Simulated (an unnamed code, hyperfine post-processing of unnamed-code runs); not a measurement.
# 7Li NMR of paramagnetic LiFeF3, part 2 of 2

Aim: the shifts that the unpaired electrons of Fe give to the NMR lines of 7Li and 19F in LiFeF3 at 320 K.

DFT, PBEsol+U, plane-wave PAW, default files, collinear spin, scalar-relativistic.

So far: Set-up; Saturated spin state.

In doubt: where a d or f shell is part filled, a hybrid can land on a higher state (unnamed code), so the values of those runs are not to be relied on.

### 3. Spin flips

Above the ordering point the moments are not free: their couplings set the Weiss constant, which scales every shift. Reversing one ion measures these couplings, and shows at once how much of each shift that ion sends.

The input, input.yaml:

```yaml
crystal:
  lattice:
    - [1.579988, -7.372154, 0.0]
    - [1.579988, 7.372154, 0.0]
    - [0.0, 0.0, 5.022894]
  atoms:
    - { symbol: Fe, position: [0.168002528, 0.831997472, 0.0081082944], spin: -3.4 }
    - { symbol: Fe, position: [0.831997472, 0.168002528, 0.5081082944], spin: 3.4 }
    - { symbol: F, position: [0.4119252602, 0.5880747398, 0.3393497182] }
    - { symbol: F, position: [0.5880747398, 0.4119252602, 0.8393497182] }
    - { symbol: F, position: [0.0769552254, 0.9230447746, 0.3028230721] }
    - { symbol: F, position: [0.9230447746, 0.0769552254, 0.8028230721] }
    - { symbol: F, position: [0.2577071403, 0.7422928597, 0.6990050974] }
    - { symbol: F, position: [0.7422928597, 0.2577071403, 0.1990050974] }
    - { symbol: Li, position: [0.5432669256, 0.4567330744, 0.481588818] }
    - { symbol: Li, position: [0.4567330744, 0.5432669256, 0.981588818] }
magnetization:
  spin_polarized: true
kpoints:
  mp_grid: { grid: [7, 7, 4] }
scf:
  lower_state_search: "off"
  occupations: { method: fermi_dirac, width: 0.02 }
hamiltonian:
  xc: pbesol
  hubbard: [{ species: Fe, l: d, u_eff: 4 }]
output:
  efg: { contact_densities: true, quadrupole_moments_barn: { Li: -0.0401 } }
  forces: false
```

Command:

```bash
> dft run input.yaml --threads 4 --pin off --max-ram 8192MiB --backend cpu --events-out ev --progress --plain --runs-dir out
```

The log of the run:

```text
[a pick of lines, long numbers rounded; other set-up, energy and force rows are left out]
[...]
atom   1  Fe V_zz =   +17.578250   η = 0.0390   by run symmetry: allowed
[...]
atom   2  Fe V_zz =   +17.577984   η = 0.0390   by run symmetry: allowed
[...]
atom   3  F  V_zz =    -3.218390   η = 0.3472   by run symmetry: allowed
[...]
atom   4  F  V_zz =    -3.218454   η = 0.3472   by run symmetry: allowed
[...]
atom   5  F  V_zz =    +4.858806   η = 0.6462   by run symmetry: allowed
[...]
atom   6  F  V_zz =    +4.858757   η = 0.6462   by run symmetry: allowed
[...]
atom   7  F  V_zz =    -6.772450   η = 0.8769   by run symmetry: allowed
[...]
atom   8  F  V_zz =    -6.772478   η = 0.8769   by run symmetry: allowed
[...]
atom   9  Li V_zz =    +0.125742   η = 0.0755   by run symmetry: allowed   C_q = -0.1219 MHz
[...]
atom  10  Li V_zz =    +0.125743   η = 0.0756   by run symmetry: allowed   C_q = -0.1219 MHz
[...]
Occupation matrices written to <dir>
```

It took 51 s on 4 threads of Arm Neoverse V1, shared host; peak memory 0.91 GiB.

The parallel state has -14110.8536 eV at zero smearing. Each flip reverses one ion with all its periodic images. It gives an energy and, by half the change of the contact field, the share of that set of ions in each shift at 320 K (ppm; atoms of one site can get unlike shares):

| atom reversed | energy (eV) | change (meV) | Li | F(1) | F(2) | F(3) |
| --- | --- | --- | --- | --- | --- | --- |
| Fe1 | -14110.8750 | -21.4 | 53 / 241 | 541 / 21300 | 289 / 10700 | 11400 / 23300 |

In mean-field theory Θ = ΔE (S + 1) / (6 S k_B): Θ = -62 K. Couplings between an ion and its own images are missing, and in this cell images lie no farther than 1.2 times the shortest distance between magnetic ions, so couplings that may matter are lost and this Θ is not relied on. Θ = 0 is used for the shifts.

### 4. Other levels of theory

Spin transfer to the ligands hangs on how far the functional delocalises the open shell, so other levels show how much the fields depend on it.

Contact fields (T) with all moments parallel; times on 4 threads of Arm Neoverse V1, shared host. B3LYP ran on a 5×5×3 mesh, against 7×7×4 for the first row. Each level takes the cutoff that its files ask for.

| level | moment (μB) | time | Li | F(1) | F(2) | F(3) |
| --- | --- | --- | --- | --- | --- | --- |
| PBEsol +U Fe 4 eV | 8.00 | 48 s | 0.0700 | 5.21 | 2.62 | 8.27 |
| r2SCAN | 8.00 | 84 s | 0.0709 | 6.34 | 3.61 | 10.3 |
| r2SCAN +U Fe 2 eV | 8.00 | 96 s | 0.0616 | 5.85 | 3.38 | 9.54 |
| B3LYP (in doubt) | 8.00 | 4.7 min | 0.0700 | 5.96 | 3.30 | 9.54 |

### 5. From fields to shifts

The shift is δ = B · g μB (S + 1) / (3 k_B (T − Θ)) with g = 2; at 320 K and Θ = 0 K one tesla gives 4198 ppm. The anisotropy is a sum over point dipoles on the Fe ions, scaled alike; on atoms bound to Fe, spin in their own p shell adds an anisotropy that this leaves out.

| site | nucleus | δ_iso (ppm) | with the calculated Θ | reduced anisotropy (ppm) | asymmetry |
| --- | --- | --- | --- | --- | --- |
| Li | 7Li | 294 | 246 | 1230 | 0.43 |
| F(1) | 19F | 21900 | 18300 | -2890 | 0.06 |
| F(2) | 19F | 11000 | 9210 | 3860 | 0.08 |
| F(3) | 19F | 34700 | 29100 | -4950 | 0.75 |

The reduced anisotropy is δ_zz − δ_iso, with zz the principal value farthest from δ_iso. The Weiss constant adds its own doubt: exchange couplings from semilocal functionals with a U can miss even their sign, and a Θ lower by 100 K would lower every shift by 24 %.

7Li MAS at 9.4 T (155.6 MHz), 20 kHz, 320 K; contact and dipolar shift alone, no orbital or quadrupolar part; lines under 1.5 % of the strongest are left out. Lines of the NMR spectrum (strongest = 100):

| position (ppm) | label | intensity |
| --- | --- | --- |
| -734.8 | Li -8 | 5.2 |
| -606.2 | Li -7 | 16 |
| -477.7 | Li -6 | 41 |
| -349.1 | Li -5 | 71 |
| -220.5 | Li -4 | 93 |
| -91.9 | Li -3 | 100 |
| 36.6 | Li -2 | 92 |
| 165.2 | Li -1 | 73 |
| 293.8 | Li centre | 64 |
| 422.4 | Li +1 | 39 |
| 550.9 | Li +2 | 49 |
| 679.5 | Li +3 | 55 |
| 808.1 | Li +4 | 29 |
| 936.6 | Li +5 | 39 |
| 1065.2 | Li +6 | 44 |
| 1193.8 | Li +7 | 44 |
| 1322.4 | Li +8 | 31 |
| 1450.9 | Li +9 | 17 |
| 1579.5 | Li +10 | 7.3 |
| 1708.1 | Li +11 | 2.7 |

### 6. Results

| Property | Result |
| --- | --- |
| spin of Fe | 2.00 |
| Weiss constant, mean field (rough, not used) | -62 K |
| 7Li contact shift at 320 K, Θ = 0 K | 294 ppm |
| 19F contact shift at 320 K, Θ = 0 K | 21900, 11000, 34700 ppm |

At 320 K the Fe moments shift 7Li on Li by 294 ppm, 19F on F(1) by 21900 ppm, 19F on F(2) by 11000 ppm and 19F on F(3) by 34700 ppm, scaled with a pure Curie law. No measured Weiss constant is at hand, and the one from single flips is too rough to scale with, so the shifts are given for a pure Curie law; each 30 K of Θ would move them by about 9 %. The calculated Θ of -62 K would multiply them by 0.84. Over the levels shown that keep the moment and carry no mark, the field at Li runs from 0.0616 T (r2SCAN +U Fe 2 eV) to 0.0709 T (r2SCAN). 2 further runs of this session (trial settings, or flips that did not finish) are not shown. All this holds only well above the ordering temperature and the strongest exchange, neither of which is computed. The orbital (chemical) shift and the pseudocontact shift from g anisotropy are not included. The moment is taken as spin only; Fe in this state can carry an orbital part, which raises the real effective moment. For anions bound to the magnetic ion the point-dipole anisotropy lacks the spin in their own p orbitals, and their lines are broad and relax fast. On F(2) total and valence fields differ by over a quarter of the total (by up to 0.29 times the total); that core part hangs on the functional and on the program's treatment of the cores, and where it exceeds the total neither size nor sign of the shift is settled. The dipole sum is for a spherical crystallite; bulk susceptibility, which broadens real lines, and quadrupolar couplings are left out.

[Logs are printed without paths, hosts, clocks, repeated set-up lines and the standing remarks that a program may print on its own settings, such as how far it seeks lower states.]

[Hosts, paths, dates, database ids (printed as entryN), source tags and the programs' standing remarks are cut or masked in the printed files.]
